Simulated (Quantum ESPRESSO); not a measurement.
## Easy axis of FeSb with Quantum ESPRESSO

Aim: the energy of FeSb with its moments along several crystal axes.

Calculated with Quantum ESPRESSO 7.5; PBE; plane waves with PseudoDojo 0.4.1 SR PBE standard potentials, then spin–orbit coupling on the fully relativistic files of the same set.

This is a report of a sequence of runs, with most program output left out.

The database entry behind the starting cell differs from later determinations by our own check (0.1 to 0.3 % short, probably kX units), so it need not match the best structure at ambient conditions.

### 1. Set-up

The structure is hexagonal, space group P6_3/mmc (No. 194). The conventional cell has a = 4.060 Å, b = 4.060 Å, c = 5.130 Å, α = 90.00°, β = 90.00°, γ = 120.00°. Nearest to Fe lie 2 Fe at 2.56 Å and 6 Sb at 2.67 Å. Nearest to Sb lie 6 Fe at 2.67 Å. Farther neighbours are not listed.

The cell comes from the Crystallography Open Database.

### 2. Collinear run on scalar-relativistic files

pw.in

```
&CONTROL
  calculation = 'scf'
  prefix = 'pwscf'
  outdir = './tmp'
  pseudo_dir = './pseudo'
  disk_io = 'low'
/
&SYSTEM
  ibrav = 0
  celldm(1) = 8
  nat = 4
  ntyp = 2
  ecutwfc = 68
  nbnd = 43
  occupations = 'smearing'
  smearing = 'fd'
  degauss = 0.00367493
  nspin = 2
  starting_magnetization(1) = 0.175
  starting_magnetization(2) = 0
/
&ELECTRONS
  conv_thr = 8d-11
  electron_maxstep = 150
  mixing_beta = 0.3
/
ATOMIC_SPECIES
Fe     55.8450 Fe.upf
Sb    121.7600 Sb.upf
CELL_PARAMETERS alat
   0.9590360082476    0.0000000000000    0.0000000000000
  -0.4795180041238    0.8305495462947    0.0000000000000
   0.0000000000000    0.0000000000000    1.2117868774163
ATOMIC_POSITIONS crystal
Fe      0.0000000000    0.0000000000    0.0000000000
Fe      0.0000000000    0.0000000000    0.5000000000
Sb      0.3333333333    0.6666666667    0.2500000000
Sb      0.6666666667    0.3333333333    0.7500000000
K_POINTS automatic
6 6 6 0 0 0
```

The run is started by

```
OMP_NUM_THREADS=1 mpirun -n 4 pw.x -nk 4 -in pw.in > pw.out
```

It took 90 s on 4 MPI ranks of Arm Neoverse V2, shared host; peak memory 0.53 GiB.

Spin moment in the atom's sphere by atom:

```
atom  spin moment in the atom's sphere (μB)
 Fe1                                   1.78
 Fe2                                   1.78
 Sb3                                  -0.08
 Sb4                                  -0.08
```

This step gave:

- smearing term TS: 0.04397 eV
- magnetization: 3.261 μB
- absolute magnetization: 3.99 μB
- final state: ferromagnetic

### 3. One pass along [001] on 8×8×8

Each pass runs in a folder of its own that holds a copy of a collinear save from that input. The collinear spin density is turned to the axis, and its potential is diagonalised once with spin–orbit coupling on fully relativistic PseudoDojo files; the sums over occupied states, with the smearing term, are then compared.

pass.in

```
&CONTROL
  calculation = 'nscf'
  prefix = 'pwscf'
  outdir = './tmp'
  pseudo_dir = './pseudo_fr'
  disk_io = 'nowf'
/
&SYSTEM
  ibrav = 0
  celldm(1) = 8
  nat = 4
  ntyp = 2
  ecutwfc = 68
  nbnd = 82
  occupations = 'smearing'
  smearing = 'fd'
  degauss = 0.00367493
  noncolin = .true.
  lspinorb = .true.
  lforcet = .true.
  starting_magnetization(1) = 0.175
  angle1(1) = 0
  angle2(1) = 0
  starting_magnetization(2) = 0
  angle1(2) = 0
  angle2(2) = 0
/
&ELECTRONS
  conv_thr = 8d-11
  electron_maxstep = 150
  mixing_beta = 0.3
  startingpot = 'file'
  startingwfc = 'random'
  diago_thr_init = 1d-09
  diago_full_acc = .true.
/
ATOMIC_SPECIES
Fe     55.8450 Fe.upf
Sb    121.7600 Sb.upf
CELL_PARAMETERS alat
   0.9590360082476    0.0000000000000    0.0000000000000
  -0.4795180041238    0.8305495462947    0.0000000000000
   0.0000000000000    0.0000000000000    1.2117868774163
ATOMIC_POSITIONS crystal
Fe      0.0000000000    0.0000000000    0.0000000000
Fe      0.0000000000    0.0000000000    0.5000000000
Sb      0.3333333333    0.6666666667    0.2500000000
Sb      0.6666666667    0.3333333333    0.7500000000
K_POINTS automatic
8 8 8 0 0 0
```

The run is started by

```
OMP_NUM_THREADS=1 mpirun -n 4 pw.x -nk 4 -in pass.in > pass.out
```

The job ended after 4.2 min (4 MPI ranks; peak memory 0.54 GiB; 17 min of CPU time).

### 4. One pass along [100] on 8×8×8

pass.in: that of step 3 with these lines changed.

```diff
@@ -21,6 +21,6 @@
   starting_magnetization(1) = 0.175
-  angle1(1) = 0
+  angle1(1) = 90
   angle2(1) = 0
   starting_magnetization(2) = 0
-  angle1(2) = 0
+  angle1(2) = 90
   angle2(2) = 0
```

Wall time 8.7 min (4 MPI ranks); peak memory 0.54 GiB.

### 5. The smearing term

The sum of energies times occupations is what pw.x prints as eband (for fewer than 100 k points). With Fermi–Dirac smearing the quantity to compare holds −TS as well, computed here from the energies and weights in the run's XML file (meV a cell, from the first axis, mesh 8×8×8):

```
 axis  plain sum     −TS  free energy
[001]     0.0000  0.0000       0.0000
[100]    -1.4907  0.4487      -1.0419
```

### 6. The axes together

A pass yields neither state nor moment: for the force theorem these columns are the collinear run's. Anisotropy, by row:

```
          way   mesh   axis          state  energy less the first axis' (meV a primitive cell)  largest spin moment (μB)  CPU time (s)
force theorem  8x8x8  [001]  ferromagnetic                                                   0                     1.777          1011
force theorem  8x8x8  [100]  ferromagnetic                                              -1.042                     1.777          2079
```

### 7. Summary of results

| Item | Value |
| --- | --- |
| state | ferromagnetic |
| largest spin moment | 1.78 μB |
| easy axis of those tried, on this mesh | [100] |
| energy along [100] less [001] (force theorem) | -1.04 meV a primitive cell, -2.3 MJ/m³ |

On 8×8×8, leaving out the smearing term would shift a difference by 0.45 meV, against 1.0 meV for the largest. On this mesh the moments prefer [100] among the axes tried. One mesh cannot show that the size is converged, and with itinerant moments even the sign can change with the mesh. Shape anisotropy is not included. The moments were started parallel in the primitive cell; if the crystal orders otherwise, its anisotropy is another. The cutoff lies under the 90 Ry that these files are usually run at.

[Logs and program files are shortened in this print: banners, set-up blocks, solver, clock and traceback lines can be left out without a mark of their own.]

[Logs are printed without paths, hosts, clocks, repeated set-up lines and the standing remarks that a program may print on its own settings, such as how far it seeks lower states.]

[Hosts, paths, dates, database ids (printed as entryN), source tags and the programs' standing remarks are cut or masked in the printed files.]

[Where a cell is said to come from a database of computed structures, the database is the Materials Project.]
